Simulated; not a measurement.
# Heat capacity, zero-point energy and entropy of HfRu from moments of its phonon spectrum

## Problem

HfRu is an intermetallic compound with the cubic CsCl structure, one atom of each kind in the cell. Thermodynamic tables and phase-stability estimates need its vibrational heat capacity, zero-point energy and entropy. A full phonon spectrum gives all three, but often only one or two averages of the spectrum are at hand. How much is lost by keeping only these?

The averages below come from a computed harmonic spectrum. Θ₂ is the Debye temperature whose spectrum has the same mean square frequency as the computed one. Molar quantities refer to a mole of atoms, which is half a mole of HfRu.

| quantity | symbol | value | unit | origin |
| --- | --- | --- | --- | --- |
| Debye temperature that reproduces the mean square frequency of the computed spectrum | Θ_2 | 302.0 | K | computed [1] |
| geometric mean frequency of the spectrum | ν~_log | 150.1 | cm⁻¹ | computed [1] |
| temperature for the heat capacity | T | 100 | K | chosen condition |
| temperature for the entropy | T' | 350 | K | chosen condition |
| arithmetic mean frequency of the spectrum | ⟨ν~⟩ | 157.0 | cm⁻¹ | computed [1] |
| highest frequency of the spectrum | ν~_max | 215.6 | cm⁻¹ | computed [1] |

[1] Computed: unnamed code, DFT PBEsol, scalar-relativistic, plane waves, PAW; PAW set soft_1.

Constants: R = 8.3145 J/(mol K); k_B = 8.6173×10⁻⁵ eV/K; hc/k_B = 1.4388 K per cm⁻¹.

(a) Find the heat capacity at 100 K from a Debye model with Θ₂, and from an Einstein model with the same mean square frequency.

(b) Find the zero-point energy an atom, assuming the Debye shape.

(c) Find the entropy at 350 K from the high-temperature series, and decide whether Θ₂ alone would have served.

(d) Hold the results against the sum over the full spectrum, and say which input limits their accuracy for the real compound.

## Heat capacity at 100 K

A harmonic mode of frequency ω, with x = ħω/k_BT, contributes

C = k_B x² eˣ/(eˣ − 1)²

The Debye model replaces the true spectrum by g ∝ ω² up to a cut-off ω_D = k_BΘ₂/ħ. Averaging over this shape gives ⟨ω²⟩ = (3/5) ω_D² and ⟨ω⟩ = (3/4) ω_D, and the heat capacity becomes

C_D = 9R I/x_D³, with I = ∫₀^(x_D) t⁴eᵗ/(eᵗ − 1)² dt

The upper limit is

x_D = Θ₂/T = 302.0/100 = 3.020

The integral is done by Simpson's rule with eight intervals of width 0.3775. The integrand starts at zero, since it behaves as t² for small t.

Integrand t⁴eᵗ/(eᵗ − 1)² at 9 even points from 0 to the upper limit (arithmetic):

| t | integrand | Simpson weight |
| --- | --- | --- |
| 0 | 0 | 1 |
| 0.3775 | 0.1408 | 4 |
| 0.7550 | 0.5437 | 2 |
| 1.133 | 1.154 | 4 |
| 1.510 | 1.892 | 2 |
| 1.887 | 2.670 | 4 |
| 2.265 | 3.403 | 2 |
| 2.643 | 4.023 | 4 |
| 3.020 | 4.487 | 1 |

A third of the step times the weighted sum gives I = 6.054, and therefore

C_D = 9 × 8.3145 × 6.054/3.020³ = 16.45 J/(mol K)

The Einstein model puts all modes at one frequency. To keep ⟨ω²⟩, that frequency must be √(3/5) ω_D:

x_E = √0.6 × 3.020 = 2.339

With exp(2.339) = 10.37 and (exp(2.339) − 1)² = 87.81,

C_E = 3R x_E² exp(x_E)/(exp(x_E) − 1)²

C_E = 3 × 8.3145 × 2.339² × 10.37/87.81 = 16.12 J/(mol K)

The Einstein value has to be too low, whatever the true spectrum looks like. The heat capacity of a mode can be written as

C/k_B = [(x/2)/sinh(x/2)]² = ∏ₙ (1 + x²/4π²n²)⁻², n = 1, 2, 3, …

The logarithm of each factor is a convex function of x², so C is convex in x² as well. At fixed ⟨ω²⟩, any spread of the frequencies then raises the average of C, and the Einstein model has no spread.

## Zero-point energy

Each mode holds ħω/2 and each atom has three modes, so the energy an atom is (3/2) ħ⟨ω⟩. This is exact for a harmonic crystal. The approximation enters with the Debye ratio ⟨ω⟩ = (3/4) ω_D:

Z = (9/8) k_BΘ₂

Z = (9/8) × 8.6173×10⁻⁵ eV/K × 302.0 K × 10³ meV/eV = 29.28 meV

The ratio can be tested directly. The cut-off that belongs to Θ₂ is

ν̃_D = 302.0/1.4388 = 209.9 cm⁻¹

The Debye shape requires a mean frequency of 0.75 × 209.9 cm⁻¹, and the computed mean, 157.0 cm⁻¹, is about 0.3 % lower. The model must therefore overestimate the zero-point energy by about 0.3 %.

## Entropy at 350 K

The entropy of a mode is k_B[x/(eˣ − 1) − ln(1 − e⁻ˣ)]. For small x the bracket is 1 − ln x + x²/24 − x⁴/960 + …, and the average over the spectrum gives

S = 3R[1 + ln(k_BT′/ħω_log) + ⟨x²⟩/24 + …]

No shape is assumed. The second moment follows from the definition of Θ₂:

⟨x²⟩ = 0.6 × (302.0/350)² = 0.6 × 0.7445 = 0.4467

⟨x²⟩/24 = 0.01861

S = 3 × 8.3145 × [1 + ln(350/(1.4388 × 150.1)) + 0.01861] = 37.45 J/(mol K)

At 350 K every mode has x below 0.9, so the first omitted term is smaller than 0.01 J/(mol K).

This result uses two averages, ω_log and ⟨ω²⟩, and is not a one-parameter model. For a Debye spectrum ⟨ln ω⟩ = ln ω_D − 1/3, so the Debye temperature that gives the correct logarithmic term is

Θ₀ = e^(1/3) × 1.4388 × 150.1 = 301.4 K

It lies 0.6 K below Θ₂. A Debye model with Θ₂ alone would lower the entropy by 3R ln(Θ₂/Θ₀), roughly 0.05 J/(mol K), so one parameter would have served.

## Against the full spectrum

The reference is the harmonic sum over the same computed spectrum from which the averages were taken. The comparison thus tests the assumed shape and the cut series, not the density functional. The starting structure came from the Crystallography Open Database.

The runs behind the computed values (settings):

| task | program | k mesh | q mesh or supercell | cutoff | occupations | volume an atom (Å³) | gap on the mesh (eV) |
| --- | --- | --- | --- | --- | --- | --- | --- |
| phonons by linear response | unnamed code | 16×16×16 | 4×4×4 | 420 eV | methfessel-paxton 0.2 eV | 16.516 | none |

| quantity | by hand | reference | unit | hand value less reference |
| --- | --- | --- | --- | --- |
| Debye heat capacity at 100 K, against the sum over the full harmonic spectrum | 16.45 | 16.49 (a) | J/(mol K) | −0.040 (−0.2 %) |
| Einstein heat capacity at 100 K, against the sum over the full harmonic spectrum | 16.12 | 16.49 (a) | J/(mol K) | −0.37 (−2.2 %) |
| zero-point energy an atom, against the sum over the full harmonic spectrum | 29.28 | 29.20 (a) | meV | +0.080 (+0.3 %) |
| entropy at 350 K, against the sum over the full harmonic spectrum | 37.45 | 37.45 (a) | J/(mol K) | 0 (+0.0 %) |

(a) Full calculation, as in [1].

The Debye model misses the heat capacity by 0.2 % and the zero-point energy by 0.3 %. The second miss is fully explained by the computed mean frequency, which lies below the Debye value. This also suggests the sign of the first: at fixed ⟨ω²⟩, a lower mean frequency means a wider spread, and spread tends to raise the heat capacity. The highest computed frequency, 215.6 cm⁻¹, indeed lies somewhat above the Debye cut-off.

The Einstein model is 2.2 % low, with the sign that convexity demands. Yet 100 K is only a mild test of shape, because two spectra as different as a single line and a parabola differ there by just 0.33 J/(mol K). Far below 100 K the Einstein heat capacity dies out exponentially, while the true one follows a T³ law set by the sound velocities, which Θ₂ does not fix.

The entropy agrees to the digits printed, as it should for a series whose omitted terms are so small.

## The input that limits the accuracy

For the real compound the limit is the computed frequency scale, expressed by Θ₂ and ω_log. An error of roughly 3 % is usual for phonon frequencies of metals at this level of theory. If all frequencies shift together, the results respond as follows.

- The zero-point energy is proportional to Θ₂, so 3 % means about 0.9 meV.
- Differentiating C_D gives d ln C_D/d ln Θ₂ = x_D f(x_D)/I − 3, where f is the integrand. With the last entry of the integrand table this is about −0.8, so frequencies 3 % too high lower the heat capacity by about 0.4 J/(mol K).
- The entropy changes by nearly −3R times the relative shift, about −0.7 J/(mol K) for frequencies 3 % too high.

Each of these exceeds the corresponding error of the Debye shape. A measured heat capacity also contains the electronic part of this metal, roughly 0.1 to 0.5 J/(mol K) at 100 K if its electronic coefficient is usual for transition-metal compounds, besides thermal expansion and anharmonic terms. For HfRu at these temperatures, better frequencies would therefore improve a prediction more than a more detailed spectral shape.

Wall times in the study that this comes from, which may hold more runs than are used here (PBEsol, HfRu, 2 atoms, cutoff 420 eV), all on 4 threads of Arm Neoverse V1, shared host:

| run | k-mesh | q-mesh | wall time |
| --- | --- | --- | --- |
| cell relaxation | 14×14×14 | – | 11 s |
| cell relaxation | 16×16×16 | – | 10 s |
| DFPT phonons | 16×16×16 | 4×4×4 | 17 min |
